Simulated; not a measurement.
# Mg_Ca in CaO (Fm-3m), charge −1, part 2 of 2

How does the lattice of CaO (Fm-3m) respond to Mg_Ca at charge −1, and which states lie at the filling edge? The model is a cell of 54 host atoms with 1 Ca taken out and 1 Mg put in.

Plane-wave PAW DFT, r2SCAN; relaxation and single points of a defect supercell at fixed charge in a uniform background.

So far: Starting point; Relaxing the atoms, r2SCAN.

### 3. Single point on the relaxed structure

Level of this step: plane-wave PAW DFT, r2SCAN; single point of a charged defect supercell on the structure relaxed with r2SCAN; PAW set soft_1.

Defect states can disperse in a cell of this size, so the energy is taken again at a 2×2×2 shifted mesh, on the relaxed structure. This run also reports how far each state near the gap is spread, and the spin density at the nuclei.

The sampling is now a 2×2×2 shifted mesh.

The input, qm1_M1.point/input.yaml:

```yaml
crystal:
  checkpoint: "../qm1_M1.relax.run"
  host: checkpoint
total_charge: -1
basis:
  ecutwfc: 500
  xc_grid: 2
hamiltonian:
  xc: r2scan
  pseudopotentials: { kind: paw, paw: { folder: soft_1 } }
kpoints:
  mp_grid: { grid: [2, 2, 2], shift: [0.5, 0.5, 0.5] }
magnetization:
  spin_polarized: true
  initial_magnetization: 1
  spin_locking: { lock_magnetization: hard }
scf:
  occupations: { method: fermi_dirac, width: 0.01 }
  max_iter: 60
output:
  forces: true
  eigenvalues: true
  charged_corrections:
    epsilon: 3.85
    static_epsilon: 16.67
    defect_position: [0.666667, 0.666667, 0.333333]
  eigenstates: { localisation: true }
  populations: true
  efg: {}
  band_densities: [{ bands: [v1, v1] }, { bands: [c1, c1] }]
  write_density: true
  write_potential: true
  volumetric_format: npy
checkpoint:
  read: "../qm1_M1.relax.run"
  write: "../qm1_M1.point.run"
  compress: false
  write_wavefunctions: false
  write_every: 100000
```

Launch:

```console
$ dft run input.yaml --threads 4 --pin off --max-ram 7536MiB --backend cpu --events-out ev --progress --plain --runs-dir out
```

Numbers of over 12 decimals in the logs are rounded to 6 here.

The program printed:

```text
[...]
crystal.checkpoint: the structure is that of <dir>, a `relax` run, at its step 7: its result, under r2scan at a charge of -1 e; 54 atoms read, 0 with a starting moment; crystal.structure_sha256 for this input is
[...]
Crystal: 54 atoms, lattice volume = 744.345 Å³
Basis set: ecut = 500 eV, 18883 PW (Γ), exchange–correlation on 150×150×150 points (8 copies of the dense FFT grid, shifted against one another)
Bands: 271, of which v1, the nominal top of the filled ones, is band 217 counted from 1 (216 counted from 0)
Symmetry: 1 space group operations
[...]
k-points: 4 of 8 (time reversal used)
[...]
Stability of the state it starts from, as read at its close in the collinear treatment: not read, because the mixer in use, unlike msr1, does not test its closes by its own steps (another_mixer); its run was given moments
Starting moments: Σ|m| = 1 μB on 54 of 54 sites; this step starts from the density that it was given
[...]
SCF iter  10: F=-64732.132293 eV  HF=-64732.132293 eV  |F-HF|=3.00e-9  |Δ(HF+E_count)|=   1.12e-8  Δρ=6.20e-7 (↑6.01e-7 ↓6.20e-7)  dr2=4.32e-9  dr2_τ=2.15e-10  dr2_m=3.39e-11  M=1.000 μB ∫|m|=1.123 μB  ethr=5.15e-12  ⟨swp⟩=6.0  Hψ=10594  notcnv=0
SCF 1 converged in 10 iterations: F = -64732.132293 eV  dr2 = 4.32e-9
[...]
this state was not tested for a lower state beside it, because the mixer in use, unlike msr1, does not test its closes by its own steps (another_mixer; see scf.mixing.algorithm and scf.lower_state_search)
SCF converged after 10 iterations
Magnetization: 1.0000 μB (217.0000 up, 216.0000 down)
Absolute magnetization: 1.1243 μB (∫|ρ↑−ρ↓|, with the PAW one-centre terms)
[...]
Per-site moments (μB) at R_I (Å): [(0.016352, 0.985445), (-0.00107615, 0.987475), (0.015216, 0.987487), [... 51 left out ...]
Free energy (F): -64732.132293 eV
[...]
Internal energy: -64732.130130 eV  (E = F + TS)
E sigma→0 (E₀):  -64732.131212 eV
Entropy (-TS):   -0.002163 eV (-0.040 meV/atom)
Fermi energy:    11.872599 (↑ 11.971347, ↓ 9.488559) eV
[...]
--- Forces (eV/Å), atoms counted from 1 ---
  atom   1  Ca    -0.05784157     0.03989974     0.03063438
  atom   2  O      0.04824987    -0.02484735    -0.01970073
  [... 6 atoms left out ...]
  atom   9  Ca     0.00081097    -0.00532608     0.00052936
  [... 18 atoms left out ...]
  atom  28  O      0.05001658    -0.03231682    -0.01137561
  [... 3 atoms left out ...]
  atom  32  O     -0.03529582    -0.01470303     0.04381782
  [... 1 atom left out ...]
  atom  34  O      0.01507674     0.03177598    -0.04139218
  atom  35  Ca     0.00288623    -0.00349208     0.00639516
  [... 8 atoms left out ...]
  atom  44  O     -0.01268007     0.04656187    -0.02781913
  atom  45  Ca     0.05245111    -0.02629242    -0.04100142
  atom  46  O     -0.04903342     0.01109352     0.02980968
  [... 3 atoms left out ...]
  atom  50  O      0.03435117    -0.04626730     0.01451301
  atom  51  Mg    -0.00059129    -0.00081525     0.00333882
  [... 3 atoms left out ...]
  max |Σ_I F_I| component: 6.75e-2 eV/Å
--- PAW observables at the nuclei: V_zz in 10²¹ V/m², potentials from the cell's mean, atoms counted from 1 ---
  [... 16 lines on atoms farther from the defect left out ...]
  atom   9  Ca V_zz =    +0.637359   η = 0.9298   by run symmetry: allowed
            electrostatic potential = -2216.548805 V   contact ρ = 41613.909849 e/Å³   contact ρ_s (e/Å³): all electrons -0.032802, valence -0.009101
  [... 36 lines on atoms farther from the defect left out ...]
  atom  28  O  V_zz =    +2.316082   η = 0.0382   by run symmetry: allowed
[...]
atom  32  O  V_zz =    +2.317422   η = 0.0427   by run symmetry: allowed
[...]
atom  34  O  V_zz =    +2.317939   η = 0.0458   by run symmetry: allowed
[...]
atom  35  Ca V_zz =    +0.636450   η = 0.9529   by run symmetry: allowed
[...]
atom  44  O  V_zz =    +2.318585   η = 0.0452   by run symmetry: allowed
[...]
atom  45  Ca V_zz =    +0.645790   η = 0.8575   by run symmetry: allowed
[...]
atom  46  O  V_zz =    +2.314613   η = 0.0413   by run symmetry: allowed
[...]
atom  50  O  V_zz =    +2.320089   η = 0.0398   by run symmetry: allowed
[...]
atom  51  Mg V_zz =    +0.004962   η = 0.4186   by run symmetry: allowed
[...]
--- Charged-cell corrections in eV (Makov–Payne, q = -1.000 e, ε = 3.850 of the electrons, 16.670 with the ions) ---
[...]
E_corr1          = +0.595995  (monopole, q²α_M/2εL)
  F Makov-Payne    = n/a  (the rows are of the electrons' constant alone; dft place-levels tells what screens the charge)
[...]
--- Band table (eV; the first three rows and the last of 8) ---
[...]
[... further k-points left out ...]
--- Löwdin populations: 54 sites ---
  site symbol       q [e]    m [muB]
     0     Ca      8.3380     0.0011
     1      O      7.3691    -0.0021
  [... 6 atoms left out ...]
     8     Ca      8.3393     0.0011
  [... 18 atoms left out ...]
    27      O      7.3695    -0.0013
  [... 3 atoms left out ...]
    31      O      7.3695    -0.0013
  [... 1 atom left out ...]
    33      O      7.3695    -0.0013
    34     Ca      8.3392     0.0011
  [... 8 atoms left out ...]
    43      O      7.3695    -0.0013
    44     Ca      8.3383     0.0011
    45      O      7.3695    -0.0013
  [... 3 atoms left out ...]
    49      O      7.3695    -0.0013
    50     Mg      8.4658     0.0003
  [... 3 atoms left out ...]
  spilling = 0.020261 (of n_electrons = 433.000000)
--- Band densities, each state counted as filled ---
  window                                       electrons  max residual (eV)  cut levels
  bands: [v1, v1]                    1.000000 + 1.000000             2.6e-4           0
  bands: [c1, c1]                    1.000000 + 1.000000             2.5e-4           0
```

It took 4.8 min on 4 threads of Arm Neoverse V1, shared host; peak memory 5.3 GiB; 17 min of CPU time.

Reading the cycles: dr2 is the Hartree energy of the density residual (eV), the measure of convergence; HF is the Harris–Foulkes estimate of the energy, which meets the free energy F at convergence.

Under r2SCAN at a 2×2×2 shifted mesh the largest force component on this structure is 0.06 eV/Å.

States next to the filling edge at the first k-point, on the run's own zero (eigenstates.tsv). The participation number counts the atoms that a state is spread over, of 54; bands count from 0.

| spin | band | energy (eV) | occupation | participation | largest share on | share |
| --- | --- | --- | --- | --- | --- | --- |
| down | 210 | 6.888 | 1.00 | 25.4 | O26 | 0.08 |
| down | 211 | 6.893 | 1.00 | 26.3 | O48 | 0.06 |
| down | 212 | 6.894 | 1.00 | 26.0 | O26 | 0.07 |
| down | 213 | 7.036 | 1.00 | 30.4 | O26 | 0.04 |
| down | 214 | 7.190 | 1.00 | 29.8 | O26 | 0.04 |
| down | 215 | 7.190 | 1.00 | 29.8 | O26 | 0.04 |
| down | 216 | 12.012 | 0.00 | 44.5 | Ca9 | 0.03 |
| down | 217 | 12.035 | 0.00 | 44.7 | Ca7 | 0.03 |
| down | 218 | 12.067 | 0.00 | 44.8 | Ca5 | 0.03 |
| down | 219 | 12.495 | 0.00 | 43.7 | Ca1 | 0.03 |
| down | 220 | 12.504 | 0.00 | 42.4 | Ca7 | 0.04 |
| up | 211 | 6.893 | 1.00 | 26.3 | O48 | 0.06 |
| up | 212 | 6.895 | 1.00 | 26.0 | O26 | 0.07 |
| up | 213 | 7.035 | 1.00 | 30.4 | O26 | 0.04 |
| up | 214 | 7.191 | 1.00 | 29.8 | O26 | 0.04 |
| up | 215 | 7.192 | 1.00 | 29.8 | O26 | 0.04 |
| up | 216 | 11.954 | 0.85 | 44.5 | Ca9 | 0.03 |
| up | 217 | 11.989 | 0.14 | 44.7 | Ca7 | 0.03 |
| up | 218 | 12.025 | 0.01 | 44.8 | Ca5 | 0.03 |
| up | 219 | 12.448 | 0.00 | 42.4 | Ca1 | 0.04 |
| up | 220 | 12.454 | 0.00 | 43.7 | Ca7 | 0.03 |
| up | 221 | 12.473 | 0.00 | 42.6 | Ca1 | 0.04 |

Valence electrons by atom (Löwdin), nearest atoms first, with the excess over far atoms of the same element, which can also hold differences between inequivalent host sites (the log counts sites from 0):

```
atom  distance from the centre (Å)  electrons  excess
Mg51                          0.01      8.466       -
 O28                          2.29      7.370   0.001
 O46                          2.29      7.369   0.001
 O44                          2.29      7.369   0.001
 O34                          2.29      7.370   0.001
 O32                          2.29      7.369   0.001
 O50                          2.30      7.369   0.001
Ca35                          3.36      8.339   0.002
```

The atoms' spheres hold 0.36 of the 1 μB, none over 0.02 μB.

Isotropic hyperfine couplings from the contact spin densities (Fermi contact term with core polarisation, no dipolar part), the largest:

| atom | isotope | distance from the centre (Å) | contact spin density (e/Å³) | A (MHz) |
| --- | --- | --- | --- | --- |
| Ca1 | 43Ca | 4.79 | -0.0385 | 1.7 |
| Ca19 | 43Ca | 4.79 | -0.0385 | 1.7 |
| Ca23 | 43Ca | 4.79 | -0.0385 | 1.7 |
| Ca29 | 43Ca | 4.78 | -0.0384 | 1.7 |
| Ca7 | 43Ca | 4.79 | -0.0384 | 1.7 |
| Ca11 | 43Ca | 4.79 | -0.0384 | 1.7 |
| Ca27 | 43Ca | 5.87 | -0.0358 | 1.6 |
| Ca3 | 43Ca | 5.86 | -0.0358 | 1.6 |
| Ca17 | 43Ca | 5.86 | -0.0358 | 1.6 |
| Ca43 | 43Ca | 5.87 | -0.0358 | 1.6 |

Valence density in the ac plane at fractional y = 0.667, through the centre, with atoms of Ca and Mg within 0.45 Å of it. It is the smooth field of the valence electrons, not physical close to the nuclei.

Ten steps, logarithmic in the rise over the least value, from '0' (0 e/Å³) to '9' (24 e/Å³), each cell a mean:
```
66410001466631000256652000135
44310000135431000024442000002
11100000001210000000111000000
00000000000000000000000000000
00000000000000000000000000000
20000002321000001232000000233
53100013555200002455410000356
76300003676520001467641000256
66420001466641000256652000035
45420000135531000024542000002
11100000001210000001121000000
00000000000000000000000000000
00000000000000000000000000000
20000002331000000010000000233
53100013565300000366300000356
75300003676520000389830000257
66410001466641000058850000136
45310000134431000002420000013
11100000001110000000000000000
00000000000000000000000000000
00000000000000000000000000000
20000012331000001332100000233
53100013565200002466410000356
76300003676520001467641000257
```
Columns run along a (10.2 Å), rows up along c (10.2 Å). Atoms in or near the plane, at fractional coordinates: Ca at (0.00, 0.00), Ca at (0.00, 0.33), Ca at (0.00, 0.67), Ca at (0.33, 0.00), Ca at (0.34, 0.33), Ca at (0.34, 0.66), Ca at (0.67, 0.00), Mg at (0.67, 0.33), Ca at (0.67, 0.66).

Electrostatic potential energy in the ac plane at fractional y = 0.667, through the centre, with atoms of Ca and Mg within 0.45 Å of it. With pseudopotentials it is smooth inside the atoms' cores, unlike the true potential.

Ten even steps from '0' (-59 eV) to '9' (12 eV), each cell a mean:
```
01589998510268999741037999962
54689999864478999986457999997
88899999998889999999888999999
99999999999999999999999999999
99999999999999999999999999999
89999998778999998778999999877
36899986324799998523689999742
02699997200379998500158999730
01489998510168999730037999962
54689999864468999985457999997
88899999998889999999888999999
99999999999999999999999999999
99999999999999999999999999999
89999997678999999878999999877
37999986324799998522699999732
02799997200379999500069999730
01589998510168999840038999962
54689999865468999986468999997
88899999998889999999989999999
99999999999999999999999999999
99999999999999999999999999999
89999987778999998767899999877
36899986324799998422589999731
02799996200389998510158999730
```
Columns run along a (10.2 Å; values clipped at the 3rd and 97th percentile), rows up along c (10.2 Å). Atoms in or near the plane, at fractional coordinates: Ca at (0.00, 0.00), Ca at (0.00, 0.33), Ca at (0.00, 0.67), Ca at (0.33, 0.00), Ca at (0.34, 0.33), Ca at (0.34, 0.66), Ca at (0.67, 0.00), Mg at (0.67, 0.33), Ca at (0.67, 0.66).

From the caveats of place-levels on the r2SCAN run of this state at a 2×2×2 shifted mesh, each cut to its opening words:

- charge −1 (1 μB): it parts from the run at its places by a charge that spreads by about 3.2 Å along one vector (1.4 Å or more is wide), by its potential at epsilon 3.85, taken [...]
- charge −1 (1 μB): a band-filling correction moves a carrier to the host's band edge, which changes its energy by -0.389 eV
- charge −1 (1 μB): its alignment with the host at atomic sites is doubtful: the cell is too small to show whether the defect's potential has decayed: take a larger one
- charge −1 (1 μB): its moments are held at its close (magnetization.spin_locking), by a field of 0.090 eV a Bohr magneton, and its energy and levels are of the state that this [...]
- charge −1 (1 μB): flagged: stability check not made

### 4. What came out

| Item | Value |
| --- | --- |
| charge | −1 |
| total moment | 1.00 μB, locked in the input |
| energy gained in the first finished relaxation of this state as set up | 0.78 eV, from the randomly displaced start |
| largest displacement from the ideal sites | 0.11 Å |
| neighbours of Mg51 | O 2.29, O 2.29, O 2.29, O 2.29, O 2.29, O 2.29 Å |
| move of Mg51 off its site | 0.00 Å |
| states at the filling edge | filled in part |

In words: At charge −1 the cell relaxes by 0.78 eV from its start (a figure that depends in part on that start) in its first finished relaxation; after the last one (r2SCAN) atoms stand up to 0.11 Å from the ideal sites. place-levels (r2SCAN) holds charge −1 at 1 μB, and puts (0/−1) at 4.23 eV (with band filling) above the valence top, with a gap of 4.20 eV. The energy fell by 0.781 eV from the randomly displaced start; against the sites as typed, O34 ends farthest off, by 0.11 Å, once the mean shift is taken out. Against a neutral run at the same places, place-levels reads the difference in charge as wide (3.21 Å where it is widest against the cell, wide from 1.44 Å); the carrier so read can be that of either run. Under r2SCAN at a 2×2×2 shifted mesh, some levels at the filling edge are filled in part, under a smearing of 0.01 eV. Under r2SCAN at a 2×2×2 shifted mesh, the place-levels run that reads this state adds a band-filling term of -0.39 eV, which it does where it finds carriers beyond a band edge of the host. Under r2SCAN the spin or a carrier reads as spread out; as far as it is, those hyperfine couplings shrink as the cell grows and aren't those of a centre alone. What this leaves open: r2SCAN makes the gap too small and tends to spread out bound carriers.

[Logs are printed without paths, hosts, clocks, repeated set-up lines and the standing remarks that a program may print on its own settings, such as how far it seeks lower states.]

[Hosts, paths, dates, database ids (printed as entryN), source tags and the programs' standing remarks are cut or masked in the printed files.]

[A defect's name tells the site on which it was built; relaxed atoms can leave that site.]

[For some hosts the program warned that the k-mesh of the response run may be too coarse for force constants and the static dielectric constant; such warnings are not shown here.]
